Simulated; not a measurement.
**Band gap of VAg3O4 (I-42m) from density functionals to GW**

Aim: the gap of VAg3O4 (I-42m) at several levels of theory on one structure, with the time that each takes.

Program: an electronic-structure code. Level of theory: density functionals, hybrids and G0W0, plane waves, PAW. Results are calculated unless marked as measured.

Most raw output is cut from this account.

In doubt: the elements are of a kind flagged for part-filled d or f shells, though by formal charges that shell is empty here, so the flag may not apply; the elements are of a kind flagged for part-filled d or f shells, though by formal charges that shell is empty here, so the flag may not apply.

## (1) Starting point

Symmetry: I-42m, No. 121, tetragonal system. Conventional cell: a = 4.979 Å, b = 4.979 Å, c = 9.727 Å, α = 90.00°, β = 90.00°, γ = 90.00°. Nearest to V lie 4 O at 1.73 Å. Nearest to Ag lie 4 O at 2.33 Å. Nearest to Ag lie 4 O at 2.30 Å. O has 1 V at 1.73 Å and 3 Ag at 2.30 to 2.33 Å nearest. Farther neighbours and most contacts between anions are not listed.

Geometry: measured cell, ions relaxed with LDA. The runs that relaxed it are not among those shown.

The logs state that the PAW files were generated under PBE.

## (2) LDA on the 6×6×6 mesh

Levels along a band path and on the mesh show where this functional puts the band edges.

This step: DFT, LDA, plane waves, PAW; PAW set soft_1.

input.yaml reads:

```yaml
crystal:
  lattice:
    - [-2.48975, 2.48975, 4.86355]
    - [2.48975, -2.48975, 4.86355]
    - [2.48975, 2.48975, -4.86355]
  atoms:
    - { symbol: V, position: [0.0, 0.0, 0.0] }
    - { symbol: Ag, position: [0.5, 0.5, 0.0] }
    - { symbol: Ag, position: [0.25, 0.75, 0.5] }
    - { symbol: Ag, position: [0.75, 0.25, 0.5] }
    - { symbol: O, position: [0.0992531875, 0.6972164769, 0.0] }
    - { symbol: O, position: [0.3027835231, 0.3027835231, 0.4020367107] }
    - { symbol: O, position: [0.6972164769, 0.0992531875, 0.0] }
    - { symbol: O, position: [0.9007468125, 0.9007468125, 0.5979632893] }
kpoints:
  mp_grid: { grid: [6, 6, 6] }
  band_path:
    path:
      - [[0.0, 0.0, 0.0], [0.0, 0.0, 0.5], [0.25, 0.25, 0.25], [0.0, 0.5, 0.0], [0.0, 0.0, 0.0], [0.5, 0.5, -0.5], [0.3155156, 0.6844844, -0.3155156]]
      - [[-0.3155156, 0.3155156, 0.3155156], [0.0, 0.0, 0.0]]
      - [[0.0, 0.0, 0.5], [-0.1310312, 0.1310312, 0.5]]
      - [[0.5, 0.5, -0.1310312], [0.5, 0.5, -0.5]]
    npoints: 10
hamiltonian:
  xc: lda
  pseudopotentials: { kind: paw, paw: { folder: soft_1 }, xc_functional: pbe }
scf:
  occupations: { method: fermi_dirac, width: 0.02 }
  n_extra_bands: 6
output:
  eigenvalues: true
  write_density: true
  write_potential: true
  elf: true
  volumetric_format: npy
```

Launch:

```bash
dft run input.yaml --threads 4 --pin off --max-ram 138240MiB --backend cuda --events-out ev --progress --plain --runs-dir out --devices 1 --max-vram 26GiB
```

The job ended after 5.6 s (1 × NVIDIA H100 80GB HBM3 (shared by 3 runs) with 4 threads of AMD EPYC 7R13 (Zen 3), shared host; peak memory 1 GiB).

Numbers from this step:

```
filled bands         : 47
gap                  : 0.3808 eV
valence top at       : k = (-0.221, 0.221, 0.221)
conduction bottom at : Γ
least direct gap     : 0.6266 eV
```

Over mesh and path the gap is 0.381 eV, from k = (-0.221, 0.221, 0.221) to k = Γ. The least direct gap found is 0.627 eV, at k = Γ.

## (3) LDA+SOC on the 6×6×6 mesh

This run has two-component orbitals with spin-orbit coupling.

This step: DFT, LDA with spin-orbit coupling, plane waves, PAW; PAW set soft_1.

input.yaml, the sections that differ from step 2:

```yaml
kpoints:
  mp_grid: { grid: [6, 6, 6] }
  band_path:
    path:
      - [0.0, 0.0, 0.0]
      - [0.0, 0.0, 0.5]
      - [0.25, 0.25, 0.25]
      - [0.0, 0.5, 0.0]
      - [0.5, 0.5, -0.5]
      - [0.3155156, 0.6844844, -0.3155156]
      - [-0.3155156, 0.3155156, 0.3155156]
      - [-0.1310312, 0.1310312, 0.5]
      - [-0.22086092, 0.22086092, 0.22086092]
    npoints: 1
hamiltonian:
  xc: lda
  pseudopotentials: { kind: paw_fr, paw: { folder: soft_1 }, xc_functional: pbe }
scf:
  occupations: { method: fermi_dirac, width: 0.02 }
  n_extra_bands: 12
magnetization:
  noncollinear: true
  spin_orbit: true
# crystal, output: as in step 2
```

Run time: 8.3 s. Hardware: 1 × NVIDIA H100 80GB HBM3 (shared by 3 runs) with 4 threads; peak memory 1.3 GiB.

This step gave:

| Property | Result |
| --- | --- |
| gap | 0.3491 eV |
| valence top at | k = (-0.221, 0.221, 0.221) |
| conduction bottom at | Γ |
| least direct gap | 0.5925 eV |

Over mesh and listed points the gap is 0.349 eV, from k = (-0.221, 0.221, 0.221) to k = Γ. The least direct gap found is 0.593 eV, at k = Γ. LDA+SOC against LDA: 0.349 − 0.381 = −0.032 eV, with the same mesh, set of files (read in its fully relativistic form for the spin-orbit run) and cutoff, and both edges at the same k points. The spin-orbit run sees mesh and listed points alone, so its gap is an upper bound: the coupling can move an edge off these points, the more so as this crystal has no centre of inversion, and the change over the zone, its sign included where it is small, is not known.

## (4) HSE06 on the 4×4×4 mesh

HSE06 mixes in a quarter of exact exchange at short range.

This step: DFT, HSE06, plane waves, PAW; PAW set soft_1.

input.yaml, as its differences from that of step 3:

```diff
@@ -15,3 +15,3 @@
 kpoints:
-  mp_grid: { grid: [6, 6, 6] }
+  mp_grid: { grid: [4, 4, 4] }
   band_path:
@@ -29,10 +29,7 @@
 hamiltonian:
-  xc: lda
-  pseudopotentials: { kind: paw_fr, paw: { folder: soft_1 }, xc_functional: pbe }
+  xc: hse06
+  pseudopotentials: { kind: paw, paw: { folder: soft_1 } }
 scf:
-  occupations: { method: fermi_dirac, width: 0.02 }
-  n_extra_bands: 12
-magnetization:
-  noncollinear: true
-  spin_orbit: true
+  occupations: { method: fixed }
+  n_extra_bands: 6
 output:
```

Elapsed: 29 s, on 1 × NVIDIA H100 80GB HBM3 (shared by 3 runs) with 4 threads; peak memory 1.5 GiB.

This step gave:

- gap: 2.015 eV
- valence top at: k = (-0.221, 0.221, 0.221)
- conduction bottom at: Γ
- least direct gap: 2.334 eV
- exact-exchange fraction: 0.25

Over mesh and listed points the gap is 2.015 eV, from k = (-0.221, 0.221, 0.221) to k = Γ. The least direct gap found is 2.334 eV, at k = Γ. HSE06 against LDA: 2.015 − 0.381 = +1.634 eV. The runs also differ in mesh (6×6×6 and 4×4×4), so how much of this comes from the functional alone is not known.

## (5) HSE06+SOC on the 4×4×4 mesh

This step: DFT, HSE06 with spin-orbit coupling, plane waves, PAW; PAW set soft_1.

input.yaml, as its differences from that of step 4:

```diff
@@ -30,11 +30,10 @@
   xc: hse06
-  pseudopotentials: { kind: paw, paw: { folder: soft_1 } }
+  pseudopotentials: { kind: paw_fr, paw: { folder: soft_1 } }
 scf:
-  occupations: { method: fixed }
-  n_extra_bands: 6
+  occupations: { method: fermi_dirac, width: 0.02 }
+  n_extra_bands: 12
+magnetization:
+  noncollinear: true
+  spin_orbit: true
 output:
   eigenvalues: true
-  write_density: true
-  write_potential: true
-  elf: true
-  volumetric_format: npy
```

The job ended after 93 s (1 × NVIDIA H100 80GB HBM3 (shared by 3 runs) with 4 threads; peak memory 2.9 GiB; 4.8 min of CPU time).

This step gave:

```yaml
gap: 1.975 eV
valence_top_at: k = (0.250, -0.250, 0.250)
conduction_bottom_at: Γ
least_direct_gap: 2.297 eV
exact_exchange_fraction: 0.25
```

Over mesh and listed points the gap is 1.975 eV, from k = (0.250, -0.250, 0.250) to k = Γ. The least direct gap found is 2.297 eV, at k = Γ. HSE06+SOC against HSE06: 1.975 − 2.015 = −0.040 eV. Mesh, set of files and cutoff are the same, but the valence top lies at another k point, so this need not be the shift of one pair of states. The spin-orbit run sees mesh and listed points alone, so its gap is an upper bound: the coupling can move an edge off these points, the more so as this crystal has no centre of inversion, and the change over the zone, its sign included where it is small, is not known.

## (6) G0W0@LDA, 6×6×6 mesh, 315 empty bands, screening to 110 eV, hard PAW files

G0W0 replaces the xc potential by a self-energy built once from the orbitals of the start. Levels are corrected in the window of bands that the input names, at points of the mesh.

This step: G0W0 on LDA, plane waves, PAW.

input.yaml reads:

```yaml
crystal:
  lattice:
    - [-2.48975, 2.48975, 4.86355]
    - [2.48975, -2.48975, 4.86355]
    - [2.48975, 2.48975, -4.86355]
  atoms:
    - { symbol: V, position: [0.0, 0.0, 0.0] }
    - { symbol: Ag, position: [0.5, 0.5, 0.0] }
    - { symbol: Ag, position: [0.25, 0.75, 0.5] }
    - { symbol: Ag, position: [0.75, 0.25, 0.5] }
    - { symbol: O, position: [0.0992531875, 0.6972164769, 0.0] }
    - { symbol: O, position: [0.3027835231, 0.3027835231, 0.4020367107] }
    - { symbol: O, position: [0.6972164769, 0.0992531875, 0.0] }
    - { symbol: O, position: [0.9007468125, 0.9007468125, 0.5979632893] }
kpoints:
  mp_grid: { grid: [6, 6, 6] }
hamiltonian:
  xc: lda
  pseudopotentials: { kind: paw, source: dft }
scf:
  occupations: { method: fixed }
gw:
  n_empty_bands: 315
  ecut_chi: 110.0
  qp_bands: [v2, c2]
  qp_kpoints: band_edges
  screening: { model: contour_deformation }
```

Wall time 5.3 min (1 × NVIDIA H100 80GB HBM3 (shared by 3 runs) with 4 threads); peak memory 3.6 GiB; 9.2 min of CPU time.

This step gave:

```
bands summed                                    : 362
RPA ε∞ on this mesh (eigenvalues)               : 5.738, 5.738, 5.974
plane waves in the screening matrix             : 317
G0W0 gap over the corrected points              : 1.390 eV
k of the valence top                            : 0.1667, -0.3333, 0.3333
k of the conduction bottom                      : 0, 0, 0
starting gap on the mesh                        : 0.4100 eV
Z at the valence top                            : 0.7141
Z at the conduction bottom                      : 0.7820
least direct G0W0 gap over the corrected points : 1.690 eV
```

Over all 30 irreducible mesh points the G0W0 gap is 1.390 eV, from k = (0.167, -0.333, 0.333) to k = Γ. The LDA gap of this run on the mesh is 0.410 eV. The two states that bound the G0W0 gap lie that far apart at the start, so the correction of the gap is 1.390 − 0.410 = +0.980 eV.

## (7) Gap and time by level

Each gap is the least one over the points named; times are wall times on shared hosts, not benchmarks. A G0W0 time includes the run's own self-consistent start. Runs with listed points see these and the mesh alone, so an edge that moves elsewhere is missed.

```csv
level,mesh,"files, cutoff","bands summed, screening",points,gap (eV),valence top,conduction bottom,least direct gap (eV),time
LDA,6×6×6,"soft_1 PAW, 420 eV",-,mesh and path,0.381,"(-0.221, 0.221, 0.221)",Γ,0.627,5.6 s
LDA+SOC,6×6×6,"soft_1 PAW, 420 eV",-,mesh and listed points,0.349,"(-0.221, 0.221, 0.221)",Γ,0.593,8.3 s
HSE06,4×4×4,"soft_1 PAW, 420 eV",-,mesh and listed points,2.015,"(-0.221, 0.221, 0.221)",Γ,2.334,29 s
HSE06+SOC,4×4×4,"soft_1 PAW, 420 eV",-,mesh and listed points,1.975,"(0.250, -0.250, 0.250)",Γ,2.297,93 s
G0W0@LDA,6×6×6,"hard PAW, 930 eV","362, 110 eV",all 30 irreducible mesh points,1.390,"(0.167, -0.333, 0.333)",Γ,1.690,5.3 min
```

## (8) Summary of results

* LDA, over mesh and path: 0.381 eV
* LDA+SOC, over mesh and listed points: 0.349 eV
* HSE06, over mesh and listed points: 2.015 eV
* HSE06+SOC, over mesh and listed points: 1.975 eV
* G0W0@LDA, over all 30 irreducible mesh points: 1.390 eV
* known limits: finite bands, screening cutoff and k mesh; no spin-orbit coupling in G0W0; no spin polarisation; d shells not analysed

In words: The rows run from 0.349 eV (LDA+SOC) to 2.015 eV (HSE06). They differ in mesh, files, plane-wave cutoff and the points over which the gap was sought as well as in level, so only pairs that share these are like for like. LDA+SOC against LDA: 0.349 − 0.381 = −0.032 eV, with the same mesh, set of files (read in its fully relativistic form for the spin-orbit run) and cutoff, and both edges at the same k points. The spin-orbit run sees mesh and listed points alone, so its gap is an upper bound: the coupling can move an edge off these points, the more so as this crystal has no centre of inversion, and the change over the zone, its sign included where it is small, is not known. G0W0@LDA moves the gap of its own start on the mesh by 1.390 − 0.410 = +0.980 eV, between the same two levels. Over mesh and path, LDA puts the valence top at k = (-0.221, 0.221, 0.221), where no G0W0 correction was computed. The G0W0 gap over the whole zone is therefore not known from this run; at its settings it can only be equal to or under the 1.390 eV found, and no correction is carried over from another point. For the start itself the gap is 0.381 eV over mesh and path and 0.410 eV on the mesh of the G0W0 run, in runs that differ in files (soft_1 PAW and hard PAW) and plane-wave cutoff (420 eV and 930 eV). What spin-orbit coupling does to the G0W0 levels was not computed, so no sum with the G0W0 gap is formed. For G0W0@LDA: no second run with other bands and screening cutoff is shown, so the distance to the basis limit is not known. The G0W0 runs are scalar-relativistic. The runs have no spin polarisation, and the cell holds V; whether a magnetic state lies lower is not shown here. One-shot GW is known to converge slowly in bands for compounds with shallow d shells. The cell holds Ag; the filling of the d shell and its place against the gap were not analysed here. Where d states form a band edge, one-shot GW is known to depend on its start; the orbital character of the edges was not analysed here. No pair of G0W0 runs that differ in the mesh alone is shown (6×6×6 is a supercell whose nearest images lie 30 Å apart), so the error from the mesh is not known here. G0W0 is shown with one set of atomic data (hard PAW), so the error from the files is not known here. Failed or unusable runs of this series, left out of the table: G0W0@LDA (8×8×8 mesh, hard PAW files, 930 eV, 315 empty bands) reached its time limit after 16 min; G0W0@HSE06 (6×6×6 mesh, hard PAW files, 930 eV, 717 empty bands) reached its time limit after 15 min.

[Paths, hosts, dates, memory and timing lines, banners, echoed tables and standing remarks are left out of the program output.]

[Logs are printed without paths, hosts, clocks, repeated set-up lines and the standing remarks that a program may print on its own settings, such as how far it seeks lower states.]

[Runs of the session that timed out or met a known fault of the program may be left out.]

[Cells called generated may have been cut or substituted from an entry of the Crystallography Open Database or the Materials Project.]

[Hosts, paths, dates, database ids (printed as entryN), source tags and the programs' standing remarks are cut or masked in the printed files.]

[Where an RPA ε∞ is given, it is that of the G0W0 mesh and is not shown converged in it. Names of k-points follow the symmetry that the program found, which can be lower than the space group named. Band edges on a path are those of the sampled points; other points can move an edge, and change direct to indirect where valleys lie close.]

[Hybrid gaps are those of their k-mesh and are not shown converged in it.]
